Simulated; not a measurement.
# The (001) face of hcp Mg (6-atom slab): surface electronic structure, part 2 of 3

Aim: the bands that angle-resolved photoemission would see on the (001) face of hcp Mg (6-atom slab), and the vacuum level.

From the literature, measured:
- Work function, clean Mg(0001) work function: 3.84 eV (clean Mg surface, quoted literature value; literature value quoted for comparison; surface orientation of the measured sample not stated explicitly). Quoted in “O adsorption and incipient oxidation of the Mg(0001) surface”, 2003, arxiv:cond-mat/0307038.
- Relaxation, expansion of first interlayer distance relative to bulk spacing: 1.7 % (clean Mg(0001), quoted literature value; literature value quoted for comparison; temperature not stated). Quoted in “O adsorption and incipient oxidation of the Mg(0001) surface”, 2003, arxiv:cond-mat/0307038.

DFT, PBEsol, plane-wave PAW, default files, scalar-relativistic.

So far, work function, upper face (eV): step 3 (relaxing the atoms) 3.77.

## 4. Bands by layer

This is the main run. States are solved along the surface zone's path and weighed by where they lie along the normal, since photoemission sees the top layers.

Input file input.yaml:

```yaml
crystal:
  lattice:
    - [3.2093, 0.0, 0.0]
    - [-1.60465, 2.7793353284, 0.0]
    - [0.0, 0.0, 29.02575]
  atoms:
    - { symbol: Mg, position: [0.3333333333, 0.6666666667, 0.7222416311] }
    - { symbol: Mg, position: [0.6666666667, 0.3333333333, 0.6327124032] }
    - { symbol: Mg, position: [0.3333333333, 0.6666666667, 0.544876532] }
    - { symbol: Mg, position: [0.6666666667, 0.3333333333, 0.455123468] }
    - { symbol: Mg, position: [0.3333333333, 0.6666666667, 0.3672875968] }
    - { symbol: Mg, position: [0.6666666667, 0.3333333333, 0.2777583689] }
kpoints:
  mp_grid: { grid: [12, 12, 1] }
scf:
  occupations: { method: fermi_dirac, width: 0.05 }
  n_extra_bands: 9
hamiltonian:
  xc: pbesol
  pseudopotentials: { kind: paw }
output:
  forces: true
  write_potential: true
  volumetric_format: []
  efg: { contact_densities: true }
  dos:
    projected: true
    de: 0.05
    e_range: [-30, 12]
    method: { smearing: { sigma: 0.15, scheme: gaussian } }
  eigenstates:
    kpoints:
      - [0.33333333, 0.33333333, 0.0]
      - [0.31666667, 0.31666667, 0.0]
      - [0.3, 0.3, 0.0]
      - [0.28333333, 0.28333333, 0.0]
      - [0.26666667, 0.26666667, 0.0]
      - [0.25, 0.25, 0.0]
      # [... 40 more points ...]
      - [0.36666667, 0.26666667, 0.0]
      - [0.35, 0.3, 0.0]
    e_range: [-8.0, 4.0]
    unfold:
      supercell_matrix: [[1, 0, 0], [0, 1, 0], [0, 0, 1]]
      layers:
        axis: 3
        edges: [0.13995, 0.322523, 0.455235, 0.544765, 0.677476, 0.86005]
```

Started as:

```
dft run input.yaml --threads 4 --pin off --max-ram 10240MiB --backend cpu --events-out ev --progress --plain --runs-dir out
```

Numbers of over 12 decimals in the logs are rounded to 6 here.

The program printed:

```text
[...]
Crystal: 6 atoms, lattice volume = 258.902 Å³
Basis set: ecut = 420 eV, 5125 PW (Γ), exchange–correlation on 48×48×400 points (8 copies of the dense FFT grid, shifted against one another)
Bands: 39, of which v1, the nominal top of the filled ones, is band 30 counted from 1 (29 counted from 0)
Symmetry: 12 space group operations
[...]
k-points: 19 of 144
[...]
SCF iter   1: F=—  HF=-11471.593500 eV  |F-HF|=—  |Δ(HF+E_count)|=         —  Δρ=1.46e-3  dr2=7.64e-3  ethr=1.77e-3  ⟨swp⟩=11.1  Hψ=3995  notcnv=0  defer=13
[...]
SCF iter   7: F=-11471.593877 eV  HF=-11471.593877 eV  |F-HF|=1.94e-9  |Δ(HF+E_count)|=   2.00e-8  Δρ=5.19e-7  dr2=3.21e-9  ethr=1.67e-10  ⟨swp⟩=16.7  Hψ=4763  notcnv=0
SCF 1 converged in 7 iterations: F = -11471.593877 eV  dr2 = 3.21e-9
[...]
SCF converged after 7 iterations
Free energy (F): -11471.593877 eV
[...]
Internal energy: -11471.563585 eV  (E = F + TS)
E sigma→0 (E₀):  -11471.578731 eV
Entropy (-TS):   -0.030292 eV (-5.049 meV/atom)
Fermi energy:    1.259427 eV
[...]
--- Forces (eV/Å), atoms counted from 1 ---
  atom   1  Mg    -0.00000000     0.00000000    -0.01380723
  atom   2  Mg     0.00000000    -0.00000000     0.00002934
  atom   3  Mg     0.00000000     0.00000000    -0.07160294
  atom   4  Mg    -0.00000000    -0.00000000     0.07160294
  atom   5  Mg     0.00000000     0.00000000    -0.00002934
  atom   6  Mg    -0.00000000    -0.00000000     0.01380723
  max |Σ_I F_I| component: 1.56e-17 eV/Å
[...]
atom   1  Mg V_zz =    +1.255784   η = 0.0000   by run symmetry: allowed
            electrostatic potential = -1093.869037 V   contact ρ = 7766.649690 e/Å³
  atom   2  Mg V_zz =    +0.164308   η = 0.0000   by run symmetry: allowed
            electrostatic potential = -1094.163805 V   contact ρ = 7766.210137 e/Å³
  atom   3  Mg V_zz =    -0.075772   η = 0.0000   by run symmetry: allowed
            electrostatic potential = -1094.145212 V   contact ρ = 7766.124314 e/Å³
  atom   4  Mg V_zz =    -0.075772   η = 0.0000   by run symmetry: allowed
            electrostatic potential = -1094.145212 V   contact ρ = 7766.124314 e/Å³
  atom   5  Mg V_zz =    +0.164308   η = 0.0000   by run symmetry: allowed
            electrostatic potential = -1094.163805 V   contact ρ = 7766.210137 e/Å³
  atom   6  Mg V_zz =    +1.255784   η = 0.0000   by run symmetry: allowed
            electrostatic potential = -1093.869037 V   contact ρ = 7766.649690 e/Å³
--- Band table (eV; the first three rows and the last of 19) ---
  k-point 0: bands = [... 26 lower, -4.4161, -3.5563, -2.4100, -1.0532, 0.1367, 1.8524, 3.3168, 4.4466, ... 5 higher]
  k-point 1: bands = [... 26 lower, -4.2817, -3.4229, -2.2778, -0.9215, 0.2622, 1.9791, 3.4430, 4.5751, ... 5 higher]
  k-point 2: bands = [... 26 lower, -3.8796, -3.0239, -1.8824, -0.5283, 0.6389, 2.3551, 3.8147, 4.9547, ... 5 higher]
  k-point 18: bands = [... 26 lower, 0.7873, 1.1181, 1.1181, 1.1341, 1.6648, 1.6648, 1.7461, 2.5274, ... 5 higher]
```

Run time: 6.6 s. Hardware: 4 threads of Arm Neoverse V1, shared host; peak memory 0.66 GiB.

Numbers from this step:

```yaml
share_of_occupied_states_in_no_projected_shell: 0.2694 of the occupied states in the window
dos_at_the_fermi_level: 3.553 states/eV/cell
```

A(k,E), total over k along the path and E. Zero: Fermi level.

Values in eV⁻¹, 12 rows by 16 columns, each cell a mean:
```
2.8 3.6 2.7 0.8 0.6 1.0 1.0 1.0 0.9 0.4 1.8 1.6 1.7 2.0 1.8 3.1
2.3 3.1 1.1 0.4 0.9 0.3 0.2 0.2 0.7 0.9 1.3 2.2 1.6 1.9 2.5 2.0
4.0 2.4 0.9 0.8 0.2 0.9 1.0 1.0 0.5 0.4 0.9 2.1 1.6 1.6 2.2 3.6
4.2 1.1 0.8 0.8 1.0 0.3 0.2 0.2 0.7 0.9 0.9 1.6 1.8 1.6 2.3 4.7
1.3 1.2 0.9 0.7 0.8 0.9 1.0 1.0 0.6 1.0 0.7 1.3 3.3 3.6 3.8 1.4
0.3 1.6 1.0 0.9 0.6 1.0 1.0 1.0 0.9 0.6 0.9 1.3 2.5 2.3 0.6 0.1
0.1 1.1 1.4 0.9 1.0 0.5 0.3 0.3 0.9 0.8 1.1 1.6 0.4 0.1 0.1 0.0
0.0 0.1 1.6 1.2 0.9 0.8 1.0 1.0 0.7 1.1 1.5 1.0 0.1 0.0 0.0 0.0
0.0 0.0 0.5 1.7 1.2 1.1 1.1 1.1 1.1 1.4 1.4 0.1 0.0 0.0 0.0 0.0
0.0 0.0 0.0 0.8 1.7 1.4 1.2 1.2 1.6 1.6 0.2 0.0 0.0 0.0 0.0 0.0
0.0 0.0 0.0 0.1 0.6 1.8 1.9 1.9 1.2 0.2 0.0 0.0 0.0 0.0 0.0 0.0
0.0 0.0 0.0 0.0 0.0 0.1 0.2 0.2 0.1 0.0 0.0 0.0 0.0 0.0 0.0 0.0
```
Columns: k along the path (Å⁻¹) from 0 to 3.09; rows upwards: E (eV) from -7.7 to 2.65.

A(k,E), top over k along the path and E. Zero: Fermi level.

Ten even steps from '_' (0.00 eV⁻¹) to '@' (1.06 eV⁻¹), each cell a mean:
```
--++==%%==::____::--::..__..::----____--::::--==****==::====
**==####::..--..____::--==--::..____::::--==--::......::++**
--++**::::____::..______________..--....==++--....::==**::::
==++::....::____::--..______..--::____..====--==++==::::##==
@@**--::....::______::------::..____..::..----::....==**==@@
##++::..::....::__________________..::__::::==++****--..**##
==::::::__::....--..____________::::__::..::::::....--##++==
..::::..::__::....::--::..::----..__::....::==**####**==--..
__::::::....__::..____..::::..__..::..__::..--========::____
____::::......__::::..______..::::____::..::::----::..______
____..::::..::..__..::------::..____::__::::::..____________
______::::::..::..______________..::__::::::..______________
______..::::::__..::..______..::::__::::::::________________
________..::..--____..::--::::____::::::::__________________
__________::--..--::__________..--..::::..__________________
__________..::::..::----------::..--::..____________________
____________..::::--..........::--::..______________________
______________..::..----------::::..________________________
________________..::::......::::..__________________________
____________________....::....______________________________
____________________________________________________________
____________________________________________________________
```
Columns: k along the path (Å⁻¹) from 0 to 3.09; rows upwards: E (eV) from -7.7 to 2.65.

A(k,E), middle over k along the path and E. Zero: Fermi level.

Ten even steps from '0' (0.00 eV⁻¹) to '9' (1.28 eV⁻¹), each cell a mean:
```
222452000000000000021111223243
424630100000000000122121000244
144310011000000001012221124511
133101001100000110003214542131
535100000011111000010221001244
562010010000000000101232221155
930101001000000011010311002538
221010100110001100100133454264
021011010000100001001033223720
022101100100000110020025675100
002210110011111000200213210000
002120011000000012001120000000
000211001210001210002210000000
000122100012221000021200000000
000021210000000000212000000000
000002121000000002121000000000
000000212210000221210000000000
000000131123332102100000000000
000000003200000131000000000000
000000000233333200000000000000
000000000000110000000000000000
000000000000000000000000000000
```
Columns: k along the path (Å⁻¹) from 0 to 3.09; rows upwards: E (eV) from -7.7 to 2.65.

Peaks of A(k,E) at the labelled points: for each region the eleven nearest the zero at most, each over 6 % of that point's highest, and the highest may be left out; weight and spread sum the levels within three half widths or 0.3 eV, so near peaks share levels. Peaks of the spectral function, the first 40 of 67 rows:

| point | weight on | E (eV) | A (1/eV) | weight near the peak | rms spread of levels (eV) |
| --- | --- | --- | --- | --- | --- |
| K | total | -0.48 | 10.39 | 3 | 0.006 |
| K | total | -0.14 | 10.59 | 3 | 0.008 |
| K | total | 0.42 | 8.946 | 3 | 0.038 |
| K | total | 1.26 | 3.593 | 1 | 0 |
| K | total | 1.88 | 6.737 | 2 | 0 |
| K | total | 2.34 | 3.789 | 1 | 0 |
| K | top | -0.46 | 0.517 | 0.123 | 0.006 |
| K | top | -0.14 | 1.231 | 0.351 | 0.008 |
| K | top | 0.42 | 2.463 | 0.841 | 0.037 |
| K | top | 1.26 | 0.873 | 0.25 | 0 |
| K | top | 1.88 | 1.204 | 0.354 | 0 |
| K | top | 2.34 | 0.758 | 0.204 | 0 |
| K | middle | -0.48 | 2.869 | 0.884 | 0.006 |
| K | middle | -0.16 | 0.847 | 0.177 | 0.006 |
| K | middle | 0.44 | 1.556 | 0.545 | 0.04 |
| K | middle | 1.26 | 0.328 | 0.081 | 0 |
| K | middle | 1.88 | 0.934 | 0.273 | 0 |
| K | middle | 2.34 | 0.696 | 0.185 | 0 |
| Γ | total | -6.74 | 3.417 | 1 | 0 |
| Γ | total | -6.34 | 3.448 | 1 | 0 |
| Γ | total | -5.68 | 3.331 | 1 | 0 |
| Γ | total | -4.82 | 3.276 | 1 | 0 |
| Γ | total | -3.66 | 3.22 | 1 | 0 |
| Γ | total | -2.32 | 3.224 | 1 | 0 |
| Γ | total | -1.12 | 3.231 | 1 | 0 |
| Γ | total | 0.6 | 3.21 | 1 | 0 |
| Γ | total | 2.06 | 3.241 | 1 | 0 |
| Γ | top | -6.74 | 0.181 | 0.045 | 0 |
| Γ | top | -6.34 | 0.482 | 0.143 | 0 |
| Γ | top | -5.68 | 0.747 | 0.227 | 0 |
| Γ | top | -4.82 | 0.777 | 0.239 | 0 |
| Γ | top | -3.66 | 0.649 | 0.201 | 0 |
| Γ | top | -2.32 | 0.698 | 0.217 | 0 |
| Γ | top | -1.12 | 0.746 | 0.231 | 0 |
| Γ | top | 0.6 | 0.784 | 0.244 | 0 |
| Γ | top | 2.06 | 0.907 | 0.281 | 0 |
| Γ | middle | -6.74 | 0.958 | 0.297 | 0 |
| Γ | middle | -6.36 | 0.149 | 0.022 | 0 |
| Γ | middle | -5.68 | 0.827 | 0.256 | 0 |
| Γ | middle | -4.82 | 0.24 | 0.069 | 0 |

The DOS has structure finer than the step of the table below, so its rows give means over 0.25 eV, whole bins alone (the curve runs from -8.57 to 2.42 eV). Peaks (eV: height): total -3.075: 2.71, -1.975: 3.00, -1.175: 3.10, -0.075: 3.57, 1.025: 3.95, 1.425: 3.53, 1.925: 4.23; Mg 3s -4.675: 1.86, -3.875: 2.14, -3.075: 2.44, -2.675: 1.97, -1.975: 2.35, -1.575: 1.78, -1.175: 1.77; Mg 3p* -0.775: 1.92, -0.075: 2.58, 1.025: 2.89, 1.425: 2.86, 1.925: 3.32.

* holds the states left over by the projection beside any projected weight of its own. DOS against E, zero at the Fermi level; means over each step; values in states/eV/cell:

| E (eV) | total | Mg 3s | Mg 3p* |
| --- | --- | --- | --- |
| -7.25 | 6.2e-5 | 6.2e-5 | 0 |
| -7.00 | 0.0108 | 0.0108 | 1.5e-5 |
| -6.75 | 0.188 | 0.187 | 2.9e-4 |
| -6.50 | 0.379 | 0.378 | 8.4e-4 |
| -6.25 | 0.701 | 0.699 | 0.00244 |
| -6.00 | 0.669 | 0.665 | 0.00339 |
| -5.75 | 0.969 | 0.962 | 0.00631 |
| -5.50 | 1.01 | 0.998 | 0.0101 |
| -5.25 | 1.16 | 1.14 | 0.0149 |
| -5.00 | 1.13 | 1.12 | 0.0166 |
| -4.75 | 1.52 | 1.49 | 0.0345 |
| -4.50 | 1.41 | 1.37 | 0.0379 |
| -4.25 | 1.33 | 1.28 | 0.0471 |
| -4.00 | 1.91 | 1.82 | 0.0828 |
| -3.75 | 1.68 | 1.59 | 0.0901 |
| -3.50 | 1.46 | 1.36 | 0.102 |
| -3.25 | 1.93 | 1.76 | 0.169 |
| -3.00 | 2.28 | 2.04 | 0.236 |
| -2.75 | 2.06 | 1.79 | 0.272 |
| -2.50 | 1.60 | 1.35 | 0.254 |
| -2.25 | 2.11 | 1.70 | 0.407 |
| -2.00 | 2.76 | 2.18 | 0.585 |
| -1.75 | 2.15 | 1.53 | 0.624 |
| -1.50 | 2.40 | 1.61 | 0.791 |
| -1.25 | 2.71 | 1.62 | 1.08 |
| -1.00 | 2.78 | 1.28 | 1.51 |
| -0.75 | 2.90 | 1.09 | 1.81 |
| -0.50 | 2.16 | 0.752 | 1.40 |
| -0.25 | 2.87 | 0.774 | 2.09 |
| 0.00 | 3.37 | 1.06 | 2.31 |
| 0.25 | 2.24 | 0.844 | 1.40 |
| 0.50 | 2.27 | 0.779 | 1.49 |
| 0.75 | 2.65 | 0.787 | 1.86 |
| 1.00 | 3.64 | 0.972 | 2.66 |
| 1.25 | 3.14 | 0.636 | 2.50 |
| 1.50 | 3.28 | 0.598 | 2.68 |
| 1.75 | 3.55 | 0.801 | 2.75 |
| 2.00 | 3.49 | 0.624 | 2.86 |
| 2.25 | 2.55 | 0.228 | 2.33 |

Sums over each group's atoms; a table of it gives point samples, which can step over narrow peaks. DOS of the group against E, zero at the Fermi level; values in states/eV:

```
E (eV)  other layers: Mg 3s  layer 1: Mg 3s  layer 2: Mg 3s  layer 3: Mg 3s
 -8.53                    0               0               0               0
 -8.12                    0               0               0               0
 -7.72                    0               0               0               0
 -7.33                    0               0               0               0
 -6.72                0.109         0.00802          0.0386          0.0626
 -6.33                0.338          0.0446           0.148           0.145
 -5.92                0.400          0.0714           0.200           0.129
 -5.53                0.494           0.130           0.194           0.170
 -5.12                0.643           0.153           0.234           0.256
 -4.72                0.825           0.294           0.276           0.255
 -4.12                0.725           0.206           0.217           0.302
 -3.73                0.712           0.264           0.252           0.196
 -3.33                0.652           0.246           0.196           0.209
 -2.92                0.871           0.306           0.271           0.294
 -2.52                0.651           0.217           0.249           0.185
 -2.12                 1.04           0.434           0.293           0.314
 -1.52                0.844           0.285           0.302           0.258
 -1.12                0.795           0.313           0.267           0.215
 -0.72                0.552           0.183           0.185           0.184
 -0.33                0.351           0.103           0.124           0.124
  0.07                0.562           0.211           0.151           0.200
  0.47                0.404           0.173           0.147          0.0842
  1.07                0.486           0.147           0.161           0.179
  1.48                0.310           0.122          0.0970          0.0909
  1.88                0.467           0.170           0.148           0.149
  2.27                0.107          0.0416          0.0351          0.0304
```

This run's widths, added to any smearing of the DOS itself: Gaussian 0.3 eV, Lorentzian 0.1 eV. Table of intensity by binding energy, zero at the Fermi level; values in % of the maximum within 13 eV:

| binding energy (eV) | 21.2 eV | 60 eV | 1486.7 eV | 5414.7 eV | 5950 eV |
| --- | --- | --- | --- | --- | --- |
| -1.0 | 0.999 | 1.19 | 0.900 | 0.869 | 0.868 |
| -0.5 | 2.32 | 2.94 | 2.00 | 1.90 | 1.90 |
| 0.0 | 33.9 | 47.6 | 26.9 | 24.8 | 24.7 |
| 0.5 | 53.6 | 69.6 | 45.1 | 42.5 | 42.5 |
| 1.0 | 77.2 | 92.7 | 69.5 | 67.1 | 67.0 |
| 1.5 | 84.1 | 88.1 | 81.8 | 81.1 | 81.1 |
| 2.0 | 98.8 | 98.5 | 98.8 | 98.8 | 98.8 |
| 2.5 | 75.7 | 73.8 | 76.5 | 76.7 | 76.7 |
| 3.0 | 95.0 | 89.8 | 97.4 | 98.1 | 98.1 |
| 3.5 | 71.4 | 67.2 | 73.4 | 73.9 | 73.9 |
| 4.0 | 80.9 | 72.9 | 84.2 | 85.2 | 85.2 |
| 4.5 | 66.8 | 60.7 | 69.5 | 70.3 | 70.3 |
| 5.0 | 55.8 | 47.8 | 58.9 | 59.8 | 59.8 |
| 5.5 | 47.5 | 41.1 | 50.1 | 50.8 | 50.8 |
| 6.0 | 34.3 | 28.2 | 36.5 | 37.2 | 37.2 |
| 6.5 | 19.2 | 14.8 | 20.8 | 21.2 | 21.3 |
| 7.0 | 2.93 | 2.29 | 3.15 | 3.21 | 3.21 |
| 7.5 | 0.776 | 0.673 | 0.814 | 0.824 | 0.825 |
| 8.0 | 0.490 | 0.437 | 0.509 | 0.515 | 0.515 |
| 8.5 | 0.355 | 0.322 | 0.367 | 0.370 | 0.370 |

(Continued in part 3 of 3.)

[Logs are printed without paths, hosts, clocks, repeated set-up lines and the standing remarks that a program may print on its own settings, such as how far it seeks lower states.]

[Hosts, paths, dates, database ids (printed as entryN), source tags and the programs' standing remarks are cut or masked in the printed files.]

[Maps of the electrostatic potential energy from the program leave out the sawtooth potential of an applied field or a dipole correction, so their vacuum need not be flat; work functions include it.]
